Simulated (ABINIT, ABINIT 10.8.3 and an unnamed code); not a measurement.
# AgBr (F-43m): Bethe-Salpeter spectra with ABINIT

Aim: the absorption spectrum of AgBr (F-43m) with electron-hole interaction, and what each part of the kernel does.

Calculated with ABINIT 10.8.3 and the unnamed code; LDA and many-body steps on it, plane waves.

**1. Starting point**

Symmetry: F-43m, No. 216, cubic system. The conventional cell has a = 6.240 Å, b = 6.240 Å, c = 6.240 Å, α = 90.00°, β = 90.00°, γ = 90.00°. Ag has 4 Br at 2.70 Å nearest. Nearest to Br lie 4 Ag at 2.70 Å. Farther neighbours and most contacts between anions are not listed.

The cell and positions are those that the Materials Project relaxed with its own functionals (PBE, PBE+U or r2SCAN), kept fixed. This is not the form that AgBr usually takes at ambient conditions.

**2. Empty states on the mesh, 4×4×4 mesh, 58 bands**

This step: ABINIT 10.8.3; DFT, LDA, plane waves, norm-conserving pseudopotentials.

The sums over transitions need many empty states on a uniform mesh; this step solves for them.

Contents of run.abi:

```
acell 3*1.0 Angstrom
rprim 
  -0.000000000000 3.119896340000 3.119896340000
  3.119896340000 -0.000000000000 3.119896340000
  3.119896340000 3.119896340000 -0.000000000000
ntypat 2
znucl 47 35
natom 2
typat 1 2
xred 
  0.000000000000 0.000000000000 0.000000000000
  0.750000000000 0.750000000000 0.750000000000
pp_dirpath "pseudos"
pseudos "Ag.upf, Br.upf"
ecut 39
ngkpt 4 4 4
nshiftk 1
shiftk 0 0 0
kptopt 1
chksymbreak 0
iscf -2
irdden 1
istwfk *1
nband 58
nbdbuf 4
tolwfr 1e-09
nstep 60
prtvol 0
indata_prefix "in"
outdata_prefix "out"
tmpdata_prefix "tmp"
```

Run with:

```bash
OMP_NUM_THREADS=1 mpirun -n 4 abinit run.abi > log
```

Numbers of over 12 decimals in the logs are rounded to 6 here.

The program printed:

```text
.Version 10.8.3 of ABINIT. v10.8.2 released Aug 2026.

 Symmetries : space group F-4 3 m (#216); Bravais cF (face-center cubic)
[... echo of the input left out ...]
== DATASET  1 ==================================================================
-   mpi_nproc: 4, omp_nthreads: 1 (-1 if OMP is not activated)

--- !DatasetInfo
iteration_state: {dtset: 1, }
dimensions: {natom: 2, nkpt: 8, mband: 58, nsppol: 1, nspinor: 1, nspden: 1, mpw: 4801, }
cutoff_energies: {ecut:  39.0, pawecutdg:  -1.0, }
[...]
1.31573    1.31573    1.39044    1.39044    1.39044    1.41251    1.41251    1.41251
   1.46459    1.46459    1.46459    1.47590    1.47590    1.47590    1.50162    1.50162
   1.50162    1.55508
 prteigrs : prtvol=0 or 1, do not print more k-points.

== END DATASET(S) ==============================================================
================================================================================

 -outvars: echo values of variables after computation  --------
            nband          58
             nkpt           8
          spgroup         216
 [... the other variables as echoed above ...]

 Calculation completed.
```

Run time: 20 s. Hardware: 4 MPI ranks of Arm Neoverse N1, shared host; peak memory 0.32 GiB.

Numbers from this step:

* gap: 0.7856 eV
* k of the valence top: 0, 0, 0
* k of the conduction bottom: 0, 0, 0
* least direct gap: 0.7856 eV
* k points computed: 8
* lowest point of the top converged band, above the valence top: 38.02 eV

On this mesh the gap is 0.786 eV.

The density comes from a self-consistent run that is not shown.

**3. Screening, 4×4×4 mesh, 54 bands, screening to 98 eV**

The RPA dielectric matrix is built and inverted for each q.

This step: RPA screening on LDA, plane waves, norm-conserving pseudopotentials.

run.abi: that of step 2 with these lines changed.

```diff
@@ -20,10 +20,11 @@
 chksymbreak 0
-iscf -2
-irdden 1
 istwfk *1
-nband 58
-nbdbuf 4
-tolwfr 1e-09
-nstep 60
-prtvol 0
+occopt 1
+irdwfk 1
+optdriver 3
+nband 54
+ecuteps 3.6
+inclvkb 2
+awtr 1
+symchi 1
 indata_prefix "in"
```

The program printed:

```text
.Version 10.8.3 of ABINIT. v10.8.2 released Aug 2026.

 Symmetries : space group F-4 3 m (#216); Bravais cF (face-center cubic)
[... echo of the input left out ...]
== DATASET  1 ==================================================================
-   mpi_nproc: 4, omp_nthreads: 1 (-1 if OMP is not activated)

--- !DatasetInfo
iteration_state: {dtset: 1, }
dimensions: {natom: 2, nkpt: 8, mband: 54, nsppol: 1, nspinor: 1, nspden: 1, mpw: 4801, }
cutoff_energies: {ecut:  39.0, pawecutdg:  -1.0, }
[...]
--------------------------------------------------------------------------------
[... chi0 elements left out ...]
 For q-point:  0.000010 0.000020 0.000030
  dielectric constant =  10.7964
  dielectric constant without local fields =  11.2972

  Average fulfillment of the sum rule on Im[epsilon] for q-point    1 :     40.96  [%]
[... wings left out ...]
  q-point number  2        q = ( 0.250000, 0.000000, 0.000000) [r.l.u.]
--------------------------------------------------------------------------------
[... chi0 elements left out ...]
  Average fulfillment of the sum rule on Im[epsilon] for q-point    2 :     56.96  [%]

 [... 6 further q-points ...]
```

Wall time 26 s (4 MPI ranks); peak memory 0.8 GiB; 1.7 min of CPU time.

This step gave:

- ε∞ with local fields, on this mesh, along the program's q direction: 10.80
- the same without local fields: 11.30
- plasma frequency: 24.30 eV
- plane waves in the screening matrix: 137

Local fields lower ε∞ by 4 %.

**4. Self-energy, 4×4×4 mesh, 54 bands, screening to 98 eV**

The self-energy is evaluated for the states that the input lists, and the levels follow from it, in one-shot runs by the linearised quasiparticle equation.

This step: G0W0 on LDA, plane waves, norm-conserving pseudopotentials.

run.abi: that of step 3 with these lines changed.

```diff
@@ -23,8 +23,15 @@
 irdwfk 1
-optdriver 3
+optdriver 4
 nband 54
+gwcalctyp 0
+ecutsigx 39
+symsigma 1
+nkptgw 1
+kptgw 
+  0.0000000000 0.0000000000 0.0000000000
+bdgw 
+  11 17
 ecuteps 3.6
-inclvkb 2
-awtr 1
-symchi 1
+irdscr 1
+ppmodel 1
 indata_prefix "in"
```

The program printed:

```text
.Version 10.8.3 of ABINIT. v10.8.2 released Aug 2026.

 Symmetries : space group F-4 3 m (#216); Bravais cF (face-center cubic)
[... echo of the input left out ...]
== DATASET  1 ==================================================================
-   mpi_nproc: 4, omp_nthreads: 1 (-1 if OMP is not activated)

--- !DatasetInfo
iteration_state: {dtset: 1, }
dimensions: {natom: 2, nkpt: 8, mband: 54, nsppol: 1, nspinor: 1, nspden: 1, mpw: 4801, }
cutoff_energies: {ecut:  39.0, pawecutdg:  -1.0, }
[...]
15   9.212 -10.004  -4.965  -3.797   0.816  -0.226  -8.990   1.013  10.225
       16   9.212 -10.004  -4.965  -3.797   0.816  -0.226  -8.990   1.013  10.225
       17   9.212 -10.004  -4.965  -3.797   0.816  -0.226  -8.990   1.013  10.225

== END DATASET(S) ==============================================================
================================================================================

 -outvars: echo values of variables after computation  --------
           etotal      0.0000000000E+00
            nband          54
             nkpt           8
          spgroup         216
 [... the other variables as echoed above ...]

 Calculation completed.
```

Wall time 5.7 s (4 MPI ranks); peak memory 0.31 GiB.

This step gave:

| Quantity | Value |
| --- | --- |
| G0W0 gap on the points computed | 2.068 eV |
| starting gap on the mesh | 0.7856 eV |
| k of the valence top | 0, 0, 0 |
| k of the conduction bottom | 0, 0, 0 |
| least direct G0W0 gap on the computed points | 2.068 eV |

The gap on the mesh goes from 0.79 eV to 2.07 eV, a correction of +1.28 eV.

The gap opens by 1.282 eV; the next steps shift the empty bands rigidly by 1.282 eV.

**5. Excitons**

Optical absorption needs the electron-hole interaction, solved here in a basis of vertical transitions on the mesh.

This step: Bethe-Salpeter equation on LDA with a scissors shift, plane waves, norm-conserving pseudopotentials.

run.abi: that of step 4 with these lines changed.

```diff
@@ -23,15 +23,17 @@
 irdwfk 1
-optdriver 4
-nband 54
-gwcalctyp 0
-ecutsigx 39
-symsigma 1
-nkptgw 1
-kptgw 
-  0.0000000000 0.0000000000 0.0000000000
-bdgw 
-  11 17
+optdriver 99
+bs_calctype 1
+mbpt_sciss 1.282 eV
+bs_loband 6
+nband 15
+bs_exchange_term 1
+bs_coulomb_term 11
+bs_coupling 0
+bs_algorithm 1
+bs_freq_mesh 0 8 0.05 eV
+zcut 0.15 eV
 ecuteps 3.6
+ecutwfn 19.5
+inclvkb 2
 irdscr 1
-ppmodel 1
 indata_prefix "in"
```

The program printed:

```text
.Version 10.8.3 of ABINIT. v10.8.2 released Aug 2026.

 Symmetries : space group F-4 3 m (#216); Bravais cF (face-center cubic)
[... echo of the input left out ...]
== DATASET  1 ==================================================================
-   mpi_nproc: 4, omp_nthreads: 1 (-1 if OMP is not activated)

--- !DatasetInfo
iteration_state: {dtset: 1, }
dimensions: {natom: 2, nkpt: 8, mband: 15, nsppol: 1, nspinor: 1, nspden: 1, mpw: 1708, }
cutoff_energies: {ecut:  19.5, pawecutdg:  -1.0, }
electrons: {nelect:   2.60000000E+01, charge:   0.00000000E+00, occopt:   1.00000000E+00, tsmear:   1.00000000E-02, }

 Exciton: Calculation of dielectric properties by solving the Bethe-Salpeter equation
 in frequency domain and reciprocal space on a transitions basis set.
 Based on a program developed by L. Reining, V. Olevano, F. Sottile,
 S. Albrecht, and G. Onida. Incorporated in ABINIT by M. Giantomassi.

.Using double precision arithmetic ; gwpc =  8

[... cell and pseudopotentials left out ...]
--------------------------------------------------------------------------------

 ==== K-mesh for the wavefunctions ====
 Number of points in the irreducible wedge :     8
[... list of points left out ...]
 Together with 24 symmetry operations and time-reversal symmetry
 yields    64 points in the full Brillouin Zone.

 ==== Q-mesh for the screening function ====
 Number of points in the irreducible wedge :     8
[... list of points left out ...]
 Together with 24 symmetry operations and time-reversal symmetry
 yields    64 points in the full Brillouin Zone.

 vcoul_init : cutoff-mode = AUXILIARY_FUNCTION
 q-points for optical limit:   1
     1)      0.000010    0.000020    0.000030
 setmesh: FFT mesh size selected  =    24x   24x   24
          total number of points  =        13824

 ==== Fundamental parameters for the solution of the Bethe-Salpeter equation: ====
 Algorithm: Direct diagonalization.
 Dimension of the v, W matrices,  npweps  = 137
 Cutoff for the wavefunctions,    npwwfn  = 1687
 Number of k-points in the IBZ,   nkibz   = 8
 Highest empty band included,     nband   = 15
 === Spin UP ===
 Number of resonant transitions          1024
 Lowest occupied state                   6
 Highest occupied state                  13
 Lowest unoccupied state                 14
 Highest unoccupied state                15
 Minimum frequency [eV]           Emin    =   0.00
 Maximum frequency [eV]           Emax    =   8.00
 Frequency step [eV]              dE      =   0.05
 Lorentzian broadening [eV]       eta     =   0.15
 RPA L0 with KS energies and KS wavefunctions
 Scissors operator energy [eV] =          1.28
 Local fields effects (v term) included
 Excitonic effects (W term) included
 Full W_GG' included
 W is read from an external SCR file
 Resonant-only calculation (Hermitian case)

 Calculating epsilon_Macro(q-->0,w), along the following directions:
 q = (  1.083499  0.000000  0.000000) [r.l.u.]
 q = (  0.000000  1.083499  0.000000) [r.l.u.]
 q = (  0.000000  0.000000  1.083499) [r.l.u.]
 q = (  0.000000  0.938338  0.938338) [r.l.u.]
 q = (  0.938338  0.000000  0.938338) [r.l.u.]
 q = (  0.938338  0.938338  0.000000) [r.l.u.]
 Number of electrons calculated from density =   25.9780; Expected =   26.0000
 average of density, n =  0.063381
 r_s =    1.5559
 omega_plasma =   24.2848 [eV]

. Writing resonant excitonic Hamiltonian on file out_BSR; file size=   0.01 [Gb].
 Direct diagonalization of the resonant excitonic Hamiltonian, Matrix size= 1024
. Using LAPACK sequential version.
 Excitonic eigenvalues in eV up to n=   32
   1.81453   1.81580   1.81693   3.47750   3.48683   3.48715   3.65245   3.65269
   3.65573   3.65694   3.65727   3.68211   3.68323   3.68371   3.68659   3.68684
   3.69855   3.69907   3.69972   4.24555   4.24571   4.52990   4.53789   4.53848
   4.65972   4.66014   4.66201   4.68609   4.68648   4.68775   4.68836   4.68890

 First excitonic eigenvalue=    1.81 [eV]
 Last  excitonic eigenvalue=   12.14 [eV]

 GW  direct gap       2.07  0.00 [eV]
 EXC direct gap       1.81  0.00 [eV]
 EXC binding energy   0.25  0.00 [eV]

 Excitonic eigenvalues up to the GW energy gap [eV]
  1 (  1.81  0.00)
  2 (  1.82  0.00)
  3 (  1.82  0.00)

 Macroscopic dielectric function:
 omega [eV] <KS_RPA_nlf>  <GW_RPA_nlf>  <BSE>
   0.0000   9.8492   0.0000   5.5431   0.0000   6.3099   0.0000
   0.0500   9.8700   0.1455   5.5446   0.0093   6.3124   0.0153
   0.1000   9.9331   0.2974   5.5492   0.0187   6.3198   0.0308
   0.1500  10.0405   0.4626   5.5568   0.0282   6.3324   0.0465
   0.2000  10.1957   0.6498   5.5676   0.0379   6.3501   0.0626
   0.2500  10.4039   0.8699   5.5816   0.0478   6.3730   0.0792
   0.3000  10.6716   1.1384   5.5989   0.0580   6.4015   0.0965
   0.3500  11.0074   1.4774   5.6196   0.0687   6.4357   0.1147
   0.4000  11.4200   1.9203   5.6438   0.0798   6.4759   0.1340
   0.4500  11.9165   2.5190   5.6717   0.0914   6.5226   0.1546

 Writing KS-RPA macroscopic dielectric function without local fields to file: out_RPA_NLF_MDF
 Writing GW-RPA macroscopic dielectric function without local fields to file: out_GW_NLF_MDF
 Writing EXC Macroscopic dielectric function to file: out_EXC_MDF

== END DATASET(S) ==============================================================
================================================================================

 -outvars: echo values of variables after computation  --------
           etotal      0.0000000000E+00
            nband          15
             nkpt           8
          spgroup         216
 [... the other variables as echoed above ...]

 Calculation completed.
```

Wall time 60 s (4 MPI ranks); peak memory 0.38 GiB.

This step gave:

```yaml
direct_gap_of_the_transition_levels: 2.068 eV
transitions_in_the_window: 1024
first_strong_exciton_over_a_fiftieth_of_the_strongest_listed: 1.815 eV
lowest_state: 1.815 eV
binding_of_the_lowest_state_below_the_direct_gap: 0.2535 eV
coulomb_term_of_one_mesh_cell: 0.2409 eV
```

The binding is 1.1 times the screened Coulomb term of one mesh cell (0.24 eV), so it is not shown settled.

The lowest state lies at 1.815 eV, 0.253 eV under the direct gap.

Lines within 3 meV are set at the lowest of them, and the highest group, which the list may cut short, is left out. Lines of the exciton spectrum (strongest = 100):

| position (eV) | lines merged | oscillator strength, relative |
| --- | --- | --- |
| 1.815 | 3 | 100 |
| 3.478 | 1 | 12 |
| 3.487 | 2 | 22 |
| 3.652 | 2 | 0.0 |
| 3.656 | 3 | 0.0 |

The ε₂ has structure finer than the step of the table below, so its rows give means over 0.2 eV, whole bins alone (the curve runs from 0 to 7.95 eV). Peaks (eV: height): BSE 1.80: 18.7, 3.50: 6.69, 4.70: 3.89, 7.15: 6.60; no electron-hole interaction 2.05: 16.2, 3.90: 6.84, 4.95: 4.48, 6.45: 5.45; Kohn-Sham, no shift 0.80: 16.2, 2.60: 6.79, 3.65: 4.53, 5.15: 5.40, 6.80: 7.21, 7.75: 5.28.

Mean over the three Cartesian directions of q; broadening 0.15 eV; transition window only. Limits: finite bands, cutoff and mesh; d shell near the gap, gap tends to lie low; no spin-orbit coupling; exciton not shown settled in the k mesh. The ε₂ by photon energy; means over each step:

| photon energy (eV) | BSE | no electron-hole interaction | Kohn-Sham, no shift |
| --- | --- | --- | --- |
| 0.2 | 0.0630 | 0.0381 | 0.675 |
| 0.4 | 0.135 | 0.0802 | 2.04 |
| 0.6 | 0.229 | 0.132 | 6.89 |
| 0.8 | 0.368 | 0.201 | 14.2 |
| 1.0 | 0.604 | 0.304 | 5.84 |
| 1.2 | 1.08 | 0.477 | 2.00 |
| 1.4 | 2.29 | 0.811 | 0.999 |
| 1.6 | 6.75 | 1.61 | 0.664 |
| 1.8 | 16.5 | 4.28 | 0.570 |
| 2.0 | 8.26 | 12.9 | 0.649 |
| 2.2 | 2.74 | 9.73 | 1.04 |
| 2.4 | 1.34 | 3.05 | 2.63 |
| 2.6 | 0.889 | 1.36 | 5.97 |
| 2.8 | 0.776 | 0.828 | 3.03 |
| 3.0 | 0.946 | 0.644 | 1.25 |
| 3.2 | 1.83 | 0.642 | 1.00 |
| 3.4 | 5.08 | 0.859 | 1.63 |
| 3.6 | 4.51 | 1.73 | 3.82 |
| 3.8 | 1.66 | 4.97 | 2.67 |
| 4.0 | 0.899 | 4.69 | 1.44 |
| 4.2 | 0.811 | 1.70 | 1.74 |
| 4.4 | 1.26 | 1.04 | 2.66 |
| 4.6 | 2.90 | 1.24 | 1.76 |
| 4.8 | 3.26 | 2.89 | 1.85 |
| 5.0 | 1.70 | 3.67 | 3.10 |
| 5.2 | 1.72 | 1.68 | 4.78 |
| 5.4 | 2.49 | 1.49 | 2.75 |
| 5.6 | 1.90 | 2.47 | 2.41 |
| 5.8 | 2.23 | 2.14 | 1.98 |
| 6.0 | 2.74 | 1.73 | 3.24 |
| 6.2 | 3.74 | 2.29 | 5.70 |
| 6.4 | 3.34 | 4.67 | 4.99 |
| 6.6 | 3.32 | 3.49 | 6.58 |
| 6.8 | 3.25 | 2.46 | 6.88 |
| 7.0 | 4.78 | 2.13 | 4.06 |
| 7.2 | 6.04 | 2.38 | 2.34 |
| 7.4 | 4.31 | 5.09 | 2.50 |
| 7.6 | 5.11 | 5.17 | 4.46 |
| 7.8 | 4.92 | 5.90 | 4.63 |

**6. Triplet (no exchange term)**

run.abi: that of step 5 with these lines changed.

```diff
@@ -26,5 +26,5 @@
 mbpt_sciss 1.282 eV
-bs_loband 6
+bs_loband 9
 nband 15
-bs_exchange_term 1
+bs_exchange_term 0
 bs_coulomb_term 11
@@ -32,3 +32,3 @@
 bs_algorithm 1
-bs_freq_mesh 0 8 0.05 eV
+bs_freq_mesh 0 6 0.05 eV
 zcut 0.15 eV
```

The program printed:

```text
.Version 10.8.3 of ABINIT. v10.8.2 released Aug 2026.

 Symmetries : space group F-4 3 m (#216); Bravais cF (face-center cubic)
[... echo of the input left out ...]
== DATASET  1 ==================================================================
-   mpi_nproc: 4, omp_nthreads: 1 (-1 if OMP is not activated)

--- !DatasetInfo
iteration_state: {dtset: 1, }
dimensions: {natom: 2, nkpt: 8, mband: 15, nsppol: 1, nspinor: 1, nspden: 1, mpw: 1708, }
cutoff_energies: {ecut:  19.5, pawecutdg:  -1.0, }
electrons: {nelect:   2.60000000E+01, charge:   0.00000000E+00, occopt:   1.00000000E+00, tsmear:   1.00000000E-02, }

 Exciton: Calculation of dielectric properties by solving the Bethe-Salpeter equation
 in frequency domain and reciprocal space on a transitions basis set.
 Based on a program developed by L. Reining, V. Olevano, F. Sottile,
 S. Albrecht, and G. Onida. Incorporated in ABINIT by M. Giantomassi.

.Using double precision arithmetic ; gwpc =  8

[... cell and pseudopotentials left out ...]
--------------------------------------------------------------------------------

 ==== K-mesh for the wavefunctions ====
 Number of points in the irreducible wedge :     8
[... list of points left out ...]
 Together with 24 symmetry operations and time-reversal symmetry
 yields    64 points in the full Brillouin Zone.

 ==== Q-mesh for the screening function ====
 Number of points in the irreducible wedge :     8
[... list of points left out ...]
 Together with 24 symmetry operations and time-reversal symmetry
 yields    64 points in the full Brillouin Zone.

 vcoul_init : cutoff-mode = AUXILIARY_FUNCTION
 q-points for optical limit:   1
     1)      0.000010    0.000020    0.000030
 setmesh: FFT mesh size selected  =    24x   24x   24
[...]
q = (  0.938338  0.938338  0.000000) [r.l.u.]
 Number of electrons calculated from density =   25.9780; Expected =   26.0000
 average of density, n =  0.063381
 r_s =    1.5559
 omega_plasma =   24.2848 [eV]

. Writing resonant excitonic Hamiltonian on file out_BSR; file size=   0.00 [Gb].
 Direct diagonalization of the resonant excitonic Hamiltonian, Matrix size= 640
. Using LAPACK sequential version.
 Excitonic eigenvalues in eV up to n=   32
   1.80170   1.80317   1.80423   3.43122   3.44260   3.44313   3.63144   3.63174
   3.65582   3.65693   3.65724   3.68169   3.68236   3.68310   3.68482   3.68526
   3.69182   3.69230   3.69304   4.21334   4.21345   4.48342   4.49182   4.49228
   4.63509   4.63588   4.63832   4.67452   4.67467   4.67836   4.68510   4.68526

 First excitonic eigenvalue=    1.80 [eV]
 Last  excitonic eigenvalue=   10.57 [eV]

 GW  direct gap       2.07  0.00 [eV]
 EXC direct gap       1.80  0.00 [eV]
 EXC binding energy   0.27  0.00 [eV]

 Excitonic eigenvalues up to the GW energy gap [eV]
  1 (  1.80  0.00)
  2 (  1.80  0.00)
  3 (  1.80  0.00)

 Macroscopic dielectric function:
 omega [eV] <KS_RPA_nlf>  <GW_RPA_nlf>  <BSE>
   0.0000   9.3442   0.0000   5.1137   0.0000   5.9195   0.0000
   0.0500   9.3650   0.1454   5.1152   0.0092   5.9221   0.0157
   0.1000   9.4280   0.2971   5.1197   0.0185   5.9298   0.0316
[...]
0.4000  10.9135   1.9191   5.2134   0.0790   6.0901   0.1379
   0.4500  11.4095   2.5176   5.2410   0.0906   6.1380   0.1591

 Writing KS-RPA macroscopic dielectric function without local fields to file: out_RPA_NLF_MDF
 Writing GW-RPA macroscopic dielectric function without local fields to file: out_GW_NLF_MDF
 Writing EXC Macroscopic dielectric function to file: out_EXC_MDF

== END DATASET(S) ==============================================================
================================================================================

 -outvars: echo values of variables after computation  --------
           etotal      0.0000000000E+00
            nband          15
             nkpt           8
          spgroup         216
 [... the other variables as echoed above ...]

 Calculation completed.
```

Wall time 25 s (4 MPI ranks); peak memory 0.36 GiB.

The lowest triplet lies at 1.802 eV; without spin-orbit coupling triplets are dark, so no spectrum is read.

(Continued in part 2 of 3.)

[Paths, hosts, dates, memory and timing lines, banners, echoed tables and standing remarks are left out of the program output.]

[Logs are printed without paths, hosts, clocks, repeated set-up lines and the standing remarks that a program may print on its own settings, such as how far it seeks lower states.]

[Runs of the session that timed out or met a known fault of the program may be left out.]

[Hosts, paths, dates, database ids (printed as entryN), source tags and the programs' standing remarks are cut or masked in the printed files.]

[G0W0 gaps are taken among the corrected bands and points alone; a level outside them can change the order at an edge.]

[Where the unnamed code stands beside ABINIT at settings called matched, ABINIT's density can come from a denser mesh and the files from another edition; pairs whose starting gaps differed by over 0.03 eV were left out, so agreement reads better than it is.]
